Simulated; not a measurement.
Rows from a G0W0 calculation on MgF2 (Sellaite) (G0W0 on PBE, plane waves, PAW; 4×4×6 mesh, 1098 empty bands, screening to 380 eV, hard PAW files), in eV. Spin-orbit coupling is left out.

```csv
row,k,band,start,Σx,Σc at the solution,Vxc
A,Γ,c1,9.502,-7.397,-3.201,-11.996
B,Γ,v1,2.380,-32.472,4.823,-24.419
C,Γ,c2,14.658,-5.707,-3.578,-10.861
D,Γ,v2,2.062,-32.275,4.693,-24.365
```

**Question.** Give the quasiparticle energies and the shift of each level.

The quasiparticle equation reads E = start + Σx + Σc(E) − Vxc.

```csv
row,E (eV),shift (eV)
A,10.900,+1.398
B,-0.851,−3.231
C,16.234,+1.576
D,-1.155,−3.217
```

The gap over the computed points goes from 7.12 eV to 11.75 eV.

Limits: not at the basis limit.

Measured cost: 2.8 min on 1 × NVIDIA H100 80GB HBM3 (shared by up to 3 runs) with 4 threads of AMD EPYC 7R13 (Zen 3), shared host (G0W0, PBE, MgF2, 6 atoms, k-mesh 4×4×6, cutoff 1050 eV, 1098 empty bands, screening cutoff 380 eV, contour deformation).

[Paths, hosts, dates, memory and timing lines, banners, echoed tables and standing remarks are left out of the program output.]

[Logs are printed without paths, hosts, clocks, repeated set-up lines and the standing remarks that a program may print on its own settings, such as how far it seeks lower states.]

[Runs of the session that timed out or met a known fault of the program may be left out.]

[Cells called generated may have been cut or substituted from an entry of the Crystallography Open Database or the Materials Project.]

[Hosts, paths, dates, database ids (printed as entryN), source tags and the programs' standing remarks are cut or masked in the printed files.]
